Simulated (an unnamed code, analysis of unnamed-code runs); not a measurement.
**SrAl2S4 (Cccm):V_Al (0), patterns of moments**

Aim: which arrangement of moments on the neighbours of V_Al in SrAl2S4 (Cccm) lies lowest at charge 0? Model: a cell of 56 host atoms with 1 Al taken out, one relaxed structure.

Main program and level: unnamed code; plane-wave PAW DFT, PBEsol; single point of a defect supercell from a chosen pattern of moments, total moment held.

### 1. The structure

The cell holds 55 atoms: 8 Sr, 15 Al and 32 S. Its edges and angles: a = 14.695 Å, b = 11.978 Å, c = 11.937 Å, α = 75.8°, β = 52.2°, γ = 52.0°. It derives from SrAl2S4 (space group Cccm). Nearest the centre at fractional (0.619, 0.381, 0.620): S53 at 1.60 Å, S47 at 1.61 Å, S30 at 2.28 Å, S27 at 2.54 Å, Al14 at 2.96 Å, Al13 at 3.15 Å, Sr4 at 3.64 Å, Sr8 at 3.65 Å.

The cell's shortest repeat is 11.8 Å.

### 2. The first start

Dangling bonds can carry their moments parallel or opposed, and an SCF tends to stay where it starts, so several patterns are tried without symmetry.

Starting moments of +1, −1 or 0 μB sit on S53, S47, S30 and S27; their sum is held.

File signs.q0_M1.pbesol.0/input.yaml:

```yaml
crystal:
  lattice:
    - [0.0, 10.36681709, 10.41477452]
    - [5.91708563, 0.0, 10.41477452]
    - [5.91708563, 10.36681709, 0.0]
  atoms:
    - { symbol: Sr, position: [0.37542857983, 0.87670823143, 0.12704369279] }
    - { symbol: Sr, position: [0.37102741504, 0.87543064672, 0.62498731274] }
    - { symbol: Sr, position: [0.87423968978, 0.3743466661, 0.12933320552] }
    - { symbol: Sr, position: [0.87295374864, 0.3656464577, 0.62241835102] }
    - { symbol: Sr, position: [0.1231132224, 0.62438115359, 0.37937889235] }
    - { symbol: Sr, position: [0.12417401284, 0.62897467199, 0.87171783604] }
    - { symbol: Sr, position: [0.62546731415, 0.12558387422, 0.37808288287] }
    - { symbol: Sr, position: [0.63430232814, 0.12682281925, 0.86110170026] }
    - { symbol: Al, position: [0.11310271813, 0.88666692556, 0.12800632708] }
    - { symbol: Al, position: [0.11148248514, 0.88834520824, 0.61911525295] }
    - { symbol: Al, position: [0.61783356721, 0.38197187514, 0.12472493535] }
    - { symbol: Al, position: [0.38037884673, 0.61942374097, 0.38381832264] }
    - { symbol: Al, position: [0.36377220695, 0.63611073784, 0.89567892329] }
    - { symbol: Al, position: [0.88217644422, 0.11763944076, 0.38560764878] }
    - { symbol: Al, position: [0.87790221848, 0.1219260381, 0.88350853073] }
    - { symbol: Al, position: [0.37034873614, 0.13119418825, 0.36834603424] }
    - { symbol: Al, position: [0.37034510571, 0.12573407155, 0.86773634102] }
    - { symbol: Al, position: [0.87414653248, 0.6294759576, 0.36393674716] }
    - { symbol: Al, position: [0.86860794206, 0.62945667997, 0.87007383863] }
    - { symbol: Al, position: [0.13141984573, 0.36805752482, 0.12990952457] }
    - { symbol: Al, position: [0.12756166571, 0.36860490199, 0.63327782266] }
    - { symbol: Al, position: [0.63118836724, 0.87226506776, 0.12961914998] }
    - { symbol: Al, position: [0.63179463886, 0.86845458093, 0.62953837037] }
    - { symbol: S, position: [0.32049968078, 0.67926201867, 0.09761653777] }
    - { symbol: S, position: [0.31441852975, 0.6853646259, 0.5963905685] }
    - { symbol: S, position: [0.82315632801, 0.17667570642, 0.09456427147] }
    - { symbol: S, position: [0.84701965435, 0.15282770908, 0.58508657508], spin: -1.0 }
    - { symbol: S, position: [0.17812200057, 0.82170081171, 0.40687690752] }
    - { symbol: S, position: [0.16606318678, 0.83371709143, 0.91728702479] }
    - { symbol: S, position: [0.68766670499, 0.31206664959, 0.40305223298], spin: 1.0 }
    - { symbol: S, position: [0.67264348693, 0.32715557055, 0.91468248893] }
    - { symbol: S, position: [0.34512841225, 0.15973535753, 0.06823263542] }
    - { symbol: S, position: [0.33973095613, 0.15821003121, 0.57509523534] }
    - { symbol: S, position: [0.84157025431, 0.66008852715, 0.07323967929] }
    - { symbol: S, position: [0.84011888606, 0.65473799286, 0.57323361253] }
    - { symbol: S, position: [0.15746922192, 0.33996563776, 0.42757758514] }
    - { symbol: S, position: [0.1622329407, 0.34047739626, 0.9234454902] }
    - { symbol: S, position: [0.65939881202, 0.83760122102, 0.42630129707] }
    - { symbol: S, position: [0.65985753715, 0.84234099391, 0.92517321223] }
    - { symbol: S, position: [0.41870408619, 0.91807627721, 0.33144201234] }
    - { symbol: S, position: [0.42146974973, 0.90987438466, 0.82972271352] }
    - { symbol: S, position: [0.91733127312, 0.41905166485, 0.3316018135] }
    - { symbol: S, position: [0.91456385621, 0.41789880331, 0.834561118] }
    - { symbol: S, position: [0.08540147874, 0.08191851661, 0.16899137511] }
    - { symbol: S, position: [0.07887194496, 0.08607749874, 0.67018586616] }
    - { symbol: S, position: [0.58205558065, 0.58290662988, 0.17201467161] }
    - { symbol: S, position: [0.57097693393, 0.53335988161, 0.66953172086], spin: 0.0 }
    - { symbol: S, position: [0.09000002075, 0.57839577033, 0.16117060383] }
    - { symbol: S, position: [0.08172712551, 0.5811114742, 0.6684244926] }
    - { symbol: S, position: [0.5819000326, 0.08525099697, 0.16720483738] }
    - { symbol: S, position: [0.58074602983, 0.08260199675, 0.66817222708] }
    - { symbol: S, position: [0.41688677458, 0.41776022225, 0.33716339798] }
    - { symbol: S, position: [0.46771776573, 0.42898168867, 0.77263964545], spin: 1.0 }
    - { symbol: S, position: [0.91786851156, 0.91440246199, 0.33657171021] }
    - { symbol: S, position: [0.91372844892, 0.92095277663, 0.83532189043] }
  host:
    repeats: [1, 1, 1]
    atoms:
      - { symbol: Sr, position: [0.375, 0.875, 0.125] }
      - { symbol: Sr, position: [0.375, 0.875, 0.625] }
      # ... 54 more atoms of the perfect host
  symmetry: { detect: false }
basis:
  ecutwfc: 420
  xc_grid: 2
hamiltonian:
  xc: pbesol
kpoints:
  mp_grid: { grid: [1, 1, 1] }
magnetization:
  spin_polarized: true
  initial_magnetization: 1
  spin_locking: { lock_magnetization: hard }
scf:
  occupations: { method: fermi_dirac, width: 0.01 }
  max_iter: 60
  lower_state_search: "off"
output:
  forces: true
```

Started as:

```sh
$ dft run input.yaml --threads 4 --pin off --max-ram 7536MiB --backend cpu --events-out ev --progress --plain --runs-dir out
```

Numbers of over 12 decimals in the logs are rounded to 6 here.

The log of the run:

```text
[... repeated set-up lines and file paths are left out, and long positions are rounded to six places ...]
Engine: dft, aarch64-unknown-linux-gnu
Pseudopotentials: kind: paw
Pseudopotential: Sr, paw, valence charge 10, recommended cutoff 420 eV (normal), Sr.paw
Pseudopotential: Al, paw, valence charge 3, recommended cutoff 420 eV (normal), Al.paw
Pseudopotential: S, paw, valence charge 6, recommended cutoff 420 eV (normal), S.paw
Functional definition: PBEsol
  exchange = pbesol_x
  correlation = pbesol_c
Crystal: 55 atoms, lattice volume = 1277.713 Å³
Basis set: ecut = 420 eV, 24919 PW (Γ), exchange–correlation on 200×162×160 points (8 copies of the dense FFT grid, shifted against one another)
Bands: 214, of which v1, the nominal top of the filled ones, is band 159 counted from 1 (158 counted from 0)
Symmetry: 1 space group operations
k-points: 1
Non-local potential: Sr, projectors of the file, l = 0: 3, l = 1: 2, l = 2: 2
Non-local potential: Al, projectors of the file, l = 0: 2, l = 1: 2, l = 2: 1
Non-local potential: S, projectors of the file, l = 0: 2, l = 1: 2, l = 2: 2
PAW form: soft (Blöchl's): semilocal exchange-correlation on the pseudo side does not see the compensation charge
PAW frozen core: Sr, regenerated for the run's functional, and the local potential with it (the file was generated under x = pbe(κ = 0.804, μ = 0.219515), c = pbe(β = 0.066725))
PAW frozen core: Al, regenerated for the run's functional, and the local potential with it (the file was generated under x = pbe(κ = 0.804, μ = 0.219515), c = pbe(β = 0.066725))
PAW frozen core: S, regenerated for the run's functional, and the local potential with it (the file was generated under x = pbe(κ = 0.804, μ = 0.219515), c = pbe(β = 0.066725))
PAW one-centre angular grid: Sr, 110 points (default); XC on 64 Gauss nodes
PAW one-centre angular grid: Al, 110 points (default); XC on 64 Gauss nodes
PAW one-centre angular grid: S, 110 points (default); XC on 64 Gauss nodes
Initial density: superposition of atomic densities (chi_scale 0.1, normalization cell, long waves kept (reshape's long-wave potential 0.05 eV rms))
Starting moments: Σ|m| = 3 μB on 3 of 55 sites
Initial wavefunctions: pseudopotential atomic-orbital guess
Functional: x = pbesol(κ = 0.804, μ = 0.123457), c = pbesol(β = 0.046)
SCF iter   1: F=—  HF=-64211.135397 eV  |F-HF|=—  |Δ(HF+E_count)|=         —  Δρ=2.01e-2 (↑2.01e-2 ↓1.97e-2)  dr2=3.68e1  dr2_m=4.02e-1  M=1.000 μB ∫|m|=1.381 μB  β_m=0.30  ethr=3.10e-3  ⟨swp⟩=9.0  Hψ=2501  notcnv=0  defer=6
preconditioner: auto → Resta (q_TF=auto, 2.163 Å⁻¹)  ε∞=4.2  [insulator: Δε(μ)=0.493 eV  Ē_g=9.169 eV  σ=0.010 eV  W_gap=1.00  n_scr=192 (ndim 8)  ℏωp=16.5 eV  f_vac=0.000  D(μ)=0.00/eV (n_scr^D=0)  ε∞_Penn≈4.2]
spin=Collinear: Resta preconditioning applied to the charge; magnetization (m = ρ↑ − ρ↓) channel mixes plain (no charge-response kernel on spin).
SCF iter   2: F=—  HF=-64204.797862 eV  |F-HF|=—  |Δ(HF+E_count)|=    6.34e0  Δρ=1.46e-2 (↑1.42e-2 ↓1.46e-2)  dr2=1.64e1  dr2_m=2.77e-1  M=1.000 μB ∫|m|=1.209 μB  β_m=0.30  ethr=3.10e-3  ⟨swp⟩=4.0  Hψ=813  notcnv=0  defer=102
SCF iter   3: F=—  HF=-64199.999002 eV  |F-HF|=—  |Δ(HF+E_count)|=    4.80e0  Δρ=9.49e-3 (↑6.81e-3 ↓9.49e-3)  dr2=4.22e0  dr2_m=2.93e-1  M=1.000 μB ∫|m|=1.173 μB  β_m=0.30  ethr=3.10e-3  ⟨swp⟩=4.0  Hψ=646  notcnv=0  defer=102
SCF iter   4: F=—  HF=-64199.136462 eV  |F-HF|=—  |Δ(HF+E_count)|=   8.63e-1  Δρ=4.41e-3 (↑4.21e-3 ↓4.41e-3)  dr2=6.57e-1  dr2_m=9.97e-2  M=1.000 μB ∫|m|=1.136 μB  β_m=0.30  ethr=1.33e-3  ⟨swp⟩=4.0  Hψ=811  notcnv=0  defer=102
SCF iter   5: F=—  HF=-64199.119317 eV  |F-HF|=—  |Δ(HF+E_count)|=   1.71e-2  Δρ=3.05e-3 (↑3.05e-3 ↓3.04e-3)  dr2=2.27e-1  dr2_m=5.53e-2  M=1.000 μB ∫|m|=1.120 μB  β_m=0.30  ethr=2.07e-4  ⟨swp⟩=4.0  Hψ=640  notcnv=0  defer=102
[...]
SCF iter  12: F=—  HF=-64199.234419 eV  |F-HF|=—  |Δ(HF+E_count)|=   3.39e-5  Δρ=3.50e-5 (↑3.50e-5 ↓2.80e-5)  dr2=3.98e-5  dr2_m=7.34e-6  M=1.000 μB ∫|m|=1.101 μB  β_m=0.69  ethr=1.24e-7  ⟨swp⟩=2.5  Hψ=540  notcnv=0  defer=102
SCF iter  13: F=—  HF=-64199.235672 eV  |F-HF|=—  |Δ(HF+E_count)|=   1.25e-3  Δρ=1.04e-5 (↑1.01e-5 ↓1.04e-5)  dr2=7.73e-6  dr2_m=6.37e-7  M=1.000 μB ∫|m|=1.101 μB  β_m=0.85  ethr=1.26e-8  ⟨swp⟩=2.0  Hψ=579  notcnv=0  defer=102
SCF iter  14: F=—  HF=-64199.235689 eV  |F-HF|=—  |Δ(HF+E_count)|=   1.73e-5  Δρ=6.45e-6 (↑3.56e-6 ↓6.45e-6)  dr2=2.64e-6  dr2_m=1.04e-7  M=1.000 μB ∫|m|=1.101 μB  β_m=0.90  ethr=2.44e-9  ⟨swp⟩=2.0  Hψ=589  notcnv=0  defer=102
SCF iter  15: F=—  HF=-64199.235691 eV  |F-HF|=—  |Δ(HF+E_count)|=   2.58e-6  Δρ=2.22e-6 (↑1.74e-6 ↓2.22e-6)  dr2=4.54e-7  dr2_m=1.36e-8  M=1.000 μB ∫|m|=1.101 μB  β_m=0.95  ethr=8.31e-10  ⟨swp⟩=2.0  Hψ=579  notcnv=0  defer=102
iter 16 did not close the SCF: its close was put off for a magnetic moment that had not settled (scf_convergence_deferred on its scf_iter line)
SCF iter  16: F=-64199.235692 eV  HF=-64199.235692 eV  |F-HF|=9.09e-10  |Δ(HF+E_count)|=   6.48e-7  Δρ=1.06e-6 (↑5.75e-7 ↓1.06e-6)  dr2=5.92e-8  dr2_m=2.35e-9  M=1.000 μB ∫|m|=1.101 μB  β_m=0.96  ethr=3.15e-11  ⟨swp⟩=3.0  Hψ=1670  notcnv=0
iter 17 did not close the SCF: its close was put off for a magnetic moment that had not settled (scf_convergence_deferred on its scf_iter line)
SCF iter  17: F=-64199.235692 eV  HF=-64199.235692 eV  |F-HF|=2.62e-9  |Δ(HF+E_count)|=   3.40e-8  Δρ=4.11e-7 (↑1.82e-7 ↓4.11e-7)  dr2=8.34e-9  dr2_m=4.88e-10  M=1.000 μB ∫|m|=1.101 μB  β_m=0.98  ethr=1.87e-11  ⟨swp⟩=2.0  Hψ=1116  notcnv=0
SCF iter  18: F=-64199.235692 eV  HF=-64199.235692 eV  |F-HF|=7.28e-12  |Δ(HF+E_count)|=   3.01e-9  Δρ=5.24e-8 (↑5.03e-8 ↓5.24e-8)  dr2=1.88e-10  dr2_m=1.01e-11  M=1.000 μB ∫|m|=1.101 μB  ethr=2.63e-12  ⟨swp⟩=1.0  Hψ=1015  notcnv=0
SCF 1 converged in 18 iterations: F = -64199.235692 eV  dr2 = 1.88e-10
[...]
SCF converged after 18 iterations
Stability checked in part: among states of this total moment the steps that led to this state did not find it unstable. No probe was made; neither looks for a lower state of another moment (fixed_total_moment; see scf.lower_state_search)
Magnetization: 1.0000 μB (159.0000 up, 158.0000 down)
Absolute magnetization: 1.0998 μB (∫|ρ↑−ρ↓|, with the PAW one-centre terms)
Spin contamination: 0.0025 ħ² per cell (⟨S²⟩ above its minimum at these occupations)
Per-site moments (μB) at R_I (Å): [(0.000145055, 1.265170), (0.000439474, 1.241232), (0.00219007, 1.244260), [... 52 left out ...]
Free energy (F): -64199.235692 eV
Harris-Foulkes:  -64199.235692 eV  (|F-HF|=7.28e-12)
Internal energy: -64199.235692 eV  (E = F + TS)
E sigma→0 (E₀):  -64199.235692 eV
Fermi energy:    4.833639 (↑ 5.748812, ↓ 4.833632) eV
--- Per-component energies (eV) ---
  E_band       = -1030.438425
  E_kinetic    = 5754.561590
  E_local      = -10405.725465  (includes V_loc(G=0)·N_el)
  E_nonlocal   = 2692.724429
  E_hartree    = 3012.361315
  E_xc         = -5057.861147
  E_vxc        = -4548.167166  (∫ρ·V_xc dr)
  E_paw        = -46672.555584  (= ΣΔE_a)
  E_vpaw       = -548.554210  (= ΣTr[D̂ρ^β])
  E_aug_tail   = 0.000002  (compensation charges beyond the density's cutoff)
  E_ewald      = -13526.085075
  E_core_change = 3.344242  (= ΣΔE_core)
  E_smearing   = -0.000000  (= −TS)
  E_closure    = 0.000000  (closes the sum)
  Σ components = -64199.235692   (vs F -64199.235692, Δ=0.00e0)
--- Forces (eV/Å), atoms counted from 1 ---
  atom   1  Sr     0.00009041    -0.00047342    -0.00014230
  atom   2  Sr     0.00041349    -0.00067056     0.00025301
  [... 1 atom left out ...]
  atom   4  Sr    -0.00009745     0.00032018    -0.00038573
  [... 3 atoms left out ...]
  atom   8  Sr    -0.00014117     0.00011047    -0.00004949
  [... 4 atoms left out ...]
  atom  13  Al     0.00203956    -0.00049195     0.00017705
  atom  14  Al    -0.00022673    -0.00085659    -0.00017528
  [... 10 atoms left out ...]
  atom  25  S     -0.00146038     0.00199989     0.00019265
  [... 1 atom left out ...]
  atom  27  S     -0.00006001     0.00147076     0.00004954
  [... 2 atoms left out ...]
  atom  30  S     -0.00025408    -0.00092684     0.00002931
  [... 11 atoms left out ...]
  atom  42  S     -0.00018550     0.00014202     0.00022605
  [... 4 atoms left out ...]
  atom  47  S     -0.00151270    -0.00022169    -0.00828490
  [... 5 atoms left out ...]
  atom  53  S     -0.00056518     0.00076730     0.00768363
  [... 2 atoms left out ...]
  max |Σ_I F_I| component: 2.85e-6 eV/Å
```

Elapsed: 29 s, on 4 threads of Arm Neoverse V1, shared host; peak memory 1.9 GiB; 1.9 min of CPU time.

### 3. All starts

The runs differ in the starting moments and the total held.

```csv
functional,start,total (μB),E = F + TS over the lowest (eV),S53,S47,S30,S27,∫|m| (μB)
PBEsol,1 0 1 -1,1,0.000,0.01,0.01,0.26,0.18,1.10
PBEsol,1 -1 0 1,1,0.000,0.01,0.01,0.26,0.18,1.10
PBEsol,0 0 1 0,1,0.000,0.01,0.01,0.26,0.18,1.10
PBEsol,1 0 0 0,1,0.000,0.01,0.01,0.26,0.18,1.10
PBEsol,1 1 1 0,3,2.217,0.42,0.41,0.28,0.19,3.13
PBEsol,0 1 1 1,3,2.217,0.42,0.41,0.28,0.19,3.13
```

### 4. Outcome

```yaml
lowest_total_moment_pbesol: 1 μB
next_total_moment_pbesol: 3 μB, 2.217 eV higher
```

What this shows: Under PBEsol the 6 starts end in 2 distinct energies; a total of 1 μB lies lowest, 2.217 eV under 3 μB. In the lowest state the spheres of these neighbours hold 0.46 of the 1 μB, so most of the spin lies outside them or farther off. All runs stand on the structure relaxed at a total moment of 1 μB, which favours that state; relaxing each could change the order of states within some tenths of an eV. What this leaves open: sampling at the zone centre alone can move energies of charged and open-shell states by tenths of an eV or more in cells of this size; PBEsol makes the gap too small and tends to spread out bound carriers.

[Logs are printed without paths, hosts, clocks, repeated set-up lines and the standing remarks that a program may print on its own settings, such as how far it seeks lower states.]

[Hosts, paths, dates, database ids (printed as entryN), source tags and the programs' standing remarks are cut or masked in the printed files.]

[For some hosts the program warned that the k-mesh of the response run may be too coarse for force constants and the static dielectric constant; such warnings are not shown here.]
